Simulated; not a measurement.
# Magnetic state of CrTe2 monolayer from several starts

A self-consistent run ends on one state, which hangs on the start. Several orders of CrTe2 monolayer are therefore started and their energies compared.

Main program and level: unnamed code; PBE with U = 3.5 eV on Cr d; plane-wave spin-polarised DFT, collinear, PAW, relaxation of atoms; PAW set soft_1.

## 1. Starting point

The cell holds 3 atoms: 1 Cr and 2 Te. Its edges and angles: a = 3.863 Å, b = 3.863 Å, c = 18.073 Å, α = 90.0°, β = 90.0°, γ = 120.0°. It derives from CrTe2. one layer cut from the bulk crystal, unrelaxed, 15 A of vacuum. Vacuum lies along c.

## 2. Coarse relaxation

The atoms that the input leaves free are moved downhill until their forces fall under the threshold; the cell stays fixed.

File input.yaml:

```yaml
crystal:
  lattice:
    - [3.86326, 0.0, 0.0]
    - [-1.93163, 3.345681, 0.0]
    - [0.0, 0.0, 18.073434]
  atoms:
    - { symbol: Cr, position: [0.0, 0.0, 0.5], spin: 3.0 }
    - { symbol: Te, position: [0.666667, 0.333333, 0.414974] }
    - { symbol: Te, position: [0.333333, 0.666667, 0.585026] }
magnetization:
  spin_polarized: true
kpoints:
  mp_grid: { grid: [6, 6, 1] }
hamiltonian:
  xc: pbe
  hubbard:
    sites: [{ species: Cr, l: d, u_eff: 3.5 }]
    projectors: ortho-atomic
  pseudopotentials: { kind: paw, paw: { folder: soft_1 } }
scf:
  occupations: { method: fermi_dirac, width: 0.1 }
  lower_state_search: "off"
relax:
  adjacent_minimum: "off"
  f_tol: 0.05
  max_steps: 40
```

Run with:

```bash
$ dft run input.yaml --threads 4 --pin off --max-ram 8192MiB --backend cpu --events-out ev --progress --plain --runs-dir out
```

Planned after this: relaxation; order 1, typed as ferro +; start 2: antiferro q=(0,1/2,0) +−; the states side by side. Settings of the main run: cutoff 420 eV, 8×8×1 k-mesh, Fermi-Dirac occupations, smearing width 0.1 eV, start orbitals atoms, PAW set soft 1.

Before running: what should come out for the largest site moment in that state?

The site moments add up to 2.93 μB, near the cell's 2.80 μB; the space between the atoms is polarised against them. Symmetry leaves 2 kinds of site among the 3 atoms, and equivalent atoms carry values of equal size. Of the runs that finished, the ferromagnetic state from the start «ferro +» lies lowest, with moments up to 3.53 μB, 66 meV a magnetic atom below the next, an antiferromagnetic state.

- lowest state found: ferromagnetic (started as ferro +)
- largest site moment in that state: 3.53 μB
- net moment a cell in that state: 2.8 μB
- next state: antiferromagnetic, 66.1 meV a magnetic atom higher

The moments on Cr change by no more than 2 % between the orders, so they keep their size. A coupling run on the lowest state with moments reads a negative rotation (-15 meV a cell at q = (0.10, 0.10, 0.00) of its cell, a point of a coarse mesh), so another order, collinear or not, may lie lower; for orders in the ranking the self-consistent energies outweigh this reading.

Measured cost of this study's runs, whether or not they are used above (PBE+U, spin-polarised, CrTe2, cutoff 420 eV), all on 4 threads of Arm Neoverse V2, shared host:

| run | atoms | k-mesh | wall time |
| --- | --- | --- | --- |
| relaxation of atoms | 3 | 6×6×1 | 3.8 s |
| relaxation of atoms | 3 | 8×8×1 | 3.1 s |
| SCF | 3 | 8×8×1 | 42 s |
| SCF | 6 | 8×4×1 | 7.6 s |
| SCF, exchange couplings and bands, from a saved state | 3 | 8×8×1 | 25 s |

Each time is that of one step. Some steps read the files of earlier runs, which need not all be listed here.

[Logs and program files are shortened in this print: banners, set-up blocks, solver, clock and traceback lines can be left out without a mark of their own.]

[Logs are printed without paths, hosts, clocks, repeated set-up lines and the standing remarks that a program may print on its own settings, such as how far it seeks lower states.]

[Hosts, paths, dates, database ids (printed as entryN), source tags and the programs' standing remarks are cut or masked in the printed files.]

[Where a cell is said to come from a database of computed structures, the database is the Materials Project.]
